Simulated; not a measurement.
## Sensitivity of the G0W0 gap of B2O3 (P3_121)

Aim: change settings of a G0W0 run on B2O3 (P3_121) and see what moves.

Main program and level: unnamed code; G0W0 on LDA, plane waves, PAW; PAW set soft_1.

This is a report of a sequence of runs, with most program output left out.

## Step 1: The structure

Symmetry: P3_121, No. 152, trigonal system. Conventional cell: a = 4.336 Å, b = 4.336 Å, c = 8.340 Å, α = 90.00°, β = 90.00°, γ = 120.00°. Nearest to B lie 3 O at 1.36 to 1.38 Å. O has 2 B at 1.37 to 1.38 Å nearest. Nearest to O lie 2 B at 1.36 Å. Farther neighbours and most contacts between anions are not listed.

The cell and positions come from the Crystallography Open Database and are kept as given unless a step says otherwise.

## Step 2: The base run: 6×6×2 mesh, 346 empty bands, screening to 108 eV, PAW set soft_1 files

Now the one-shot GW correction: screening in the RPA, then the self-energy of the levels asked for. This step takes PAW set soft_1 files.

The input, input.yaml:

```yaml
crystal:
  lattice:
    - [4.3358, 0.0, 0.0]
    - [-2.1679, 3.7549129457, 0.0]
    - [0.0, 0.0, 8.3397]
  atoms:
    - { symbol: B, position: [0.3954, 0.2299, 0.2244] }
    - { symbol: B, position: [0.7701, 0.1655, 0.5577333333] }
    - { symbol: B, position: [0.8345, 0.6046, 0.8910666667] }
    - { symbol: B, position: [0.2299, 0.3954, 0.7756] }
    - { symbol: B, position: [0.1655, 0.7701, 0.4422666667] }
    - { symbol: B, position: [0.6046, 0.8345, 0.1089333333] }
    - { symbol: O, position: [0.6009, 0.1477, 0.1282] }
    - { symbol: O, position: [0.8523, 0.4532, 0.4615333333] }
    - { symbol: O, position: [0.5468, 0.3991, 0.7948666667] }
    - { symbol: O, position: [0.1477, 0.6009, 0.8718] }
    - { symbol: O, position: [0.4532, 0.8523, 0.5384666667] }
    - { symbol: O, position: [0.3991, 0.5468, 0.2051333333] }
    - { symbol: O, position: [0.1607, 0.0, 0.3333333333] }
    - { symbol: O, position: [0.0, 0.1607, 0.6666666667] }
    - { symbol: O, position: [0.8393, 0.8393, 0.0] }
kpoints:
  mp_grid: { grid: [6, 6, 2] }
hamiltonian:
  xc: lda
  pseudopotentials: { kind: paw, paw: { folder: soft_1 }, xc_functional: pbe }
scf:
  occupations: { method: fixed }
gw:
  n_empty_bands: 346
  ecut_chi: 108
  qp_bands: [v4, c4]
  qp_kpoints: band_edges
  screening: { model: contour_deformation }
```

Command:

```sh
$ dft run input.yaml --threads 3 --pin off --max-ram 92160MiB --backend cuda --events-out ev --progress --plain --runs-dir out --devices 1 --max-vram 13GiB
```

Elapsed: 25 s, on 1 × NVIDIA H100 80GB HBM3 (shared by 6 runs) with 3 threads of AMD EPYC 7R13 (Zen 3), shared host; peak memory 1.7 GiB.

Numbers from this step:

| Item | Value |
| --- | --- |
| bands summed | 382 |
| RPA ε∞ on this mesh (eigenvalues) | 2.778, 2.838, 2.838 |
| plane waves in the screening matrix | 339 |
| q-points in the mesh | 72 |
| G0W0 gap on the mesh | 9.328 eV |
| k of the valence top | 0.1667, 0.3333, -0.5 |
| k of the conduction bottom | 0, 0, -0.5 |
| starting gap on the mesh | 6.330 eV |
| Z at the valence top | 0.7936 |
| Z at the conduction bottom | 0.8346 |
| least direct G0W0 gap on the computed points | 9.599 eV |

The gap on the mesh goes from 6.33 eV to 9.33 eV, a correction of +3.00 eV. Between the two edge states, bare exchange in place of the xc potential would open the gap by 11.79 eV, and correlation takes back 8.79 eV.

## Step 3: Variant: wider window of levels

Edit input.yaml of step 2 so:

```diff
@@ -29,6 +29,6 @@
 gw:
-  n_empty_bands: 346
-  ecut_chi: 108
-  qp_bands: [v4, c4]
-  qp_kpoints: band_edges
+  n_empty_bands: 308
+  ecut_chi: 100
+  qp_bands: [v6, c4]
+  qp_kpoints: [[0, 0, 0]]
   screening: { model: contour_deformation }
```

Run time: 21 s. Hardware: 1 × NVIDIA H100 80GB HBM3 (shared by 6 runs) with 3 threads; peak memory 1.4 GiB.

Absolute levels on the run's own zero. QP, by row:

```tsv
k index	band	KS (eV)	Sigma_x (eV)	Sigma_c (eV)	Vxc (eV)	Z	QP linearised (eV)	QP (eV)	source	doubts
0	31	1.591	-26.45	4.622	-20.58	0.7938	0.3291	0.3458	root	
0	32	1.591	-26.45	4.622	-20.58	0.7938	0.3291	0.3458	root	
0	33	1.902	-26.82	4.689	-20.86	0.7938	0.6107	0.6274	root	
0	34	1.902	-26.82	4.689	-20.86	0.7938	0.6107	0.6274	root	
0	35	1.992	-26.45	4.521	-20.74	0.7928	0.7894	0.8042	root	
0	36	2.063	-25.89	4.271	-20.47	0.7942	0.9058	0.9187	root	
0	37	8.796	-8.763	-4.075	-14.69	0.8311	10.68	10.65	root	
0	38	9.009	-7.607	-4.313	-13.77	0.8343	10.88	10.86	root	
0	39	9.009	-7.607	-4.313	-13.77	0.8343	10.88	10.86	root	
0	40	9.684	-7.651	-3.929	-12.92	0.8544	11.04	11.03	root
```

Against the base:

```tsv
setting	base	variant
empty bands	346	308
screening cutoff (eV)	108	100
levels asked	v4 to c4	v6 to c4
points asked	band edges	[[0, 0, 0]]
```

## Step 4: Variant: accuracy level

Edit input.yaml of step 3 so:

```diff
@@ -31,4 +31,5 @@
   ecut_chi: 100
-  qp_bands: [v6, c4]
-  qp_kpoints: [[0, 0, 0]]
+  qp_bands: [v4, c4]
+  qp_kpoints: band_edges
   screening: { model: contour_deformation }
+accuracy: high
```

Elapsed: 35 s, on 1 × NVIDIA H100 80GB HBM3 (shared by 6 runs) with 3 threads; peak memory 1.6 GiB; 52 s of CPU time.

The G0W0 gap on the mesh is 9.324 eV.

Against the base:

```tsv
setting	base	variant
empty bands	346	308
screening cutoff (eV)	108	100
accuracy	-	high
```

```tsv
quantity	variant	base
starting gap on the mesh	6.330	6.330
G0W0 gap on the mesh	9.324	9.328
least direct G0W0 gap on the computed points	9.597	9.599
Z at the valence top	0.794	0.794
Z at the conduction bottom	0.835	0.835
```

## Step 5: Outcome

- base: 9.33 eV, 25 s
- wider window of levels: direct gap at the listed points 9.73 eV, 21 s
- accuracy level: 9.32 eV, 35 s

**Reading.** Wider window of levels: only the listed points were computed; the least direct gap there is 9.73 eV, with empty bands, screening cutoff, levels asked and points asked changed against the base. Accuracy level: the gap moves by −0.004 eV. The variant differs from the base in empty bands, screening cutoff and accuracy together, so the change can't be laid to one of them. All runs here use a coarse mesh and modest cutoffs; they test settings and are not final values. The 6×6×2 mesh is coarse for this cell (its supercell is 17 Å along the shortest edge). The RPA ε∞ on it, from the LDA start, is 2.78 and 2.84; such meshes misread the long-range screening, most where the gap is narrow.

[Paths, hosts, dates, memory and timing lines, banners, echoed tables and standing remarks are left out of the program output.]

[Logs are printed without paths, hosts, clocks, repeated set-up lines and the standing remarks that a program may print on its own settings, such as how far it seeks lower states.]

[Runs of the session that timed out or met a known fault of the program may be left out.]

[Cells called generated may have been cut or substituted from an entry of the Crystallography Open Database or the Materials Project.]

[Hosts, paths, dates, database ids (printed as entryN), source tags and the programs' standing remarks are cut or masked in the printed files.]
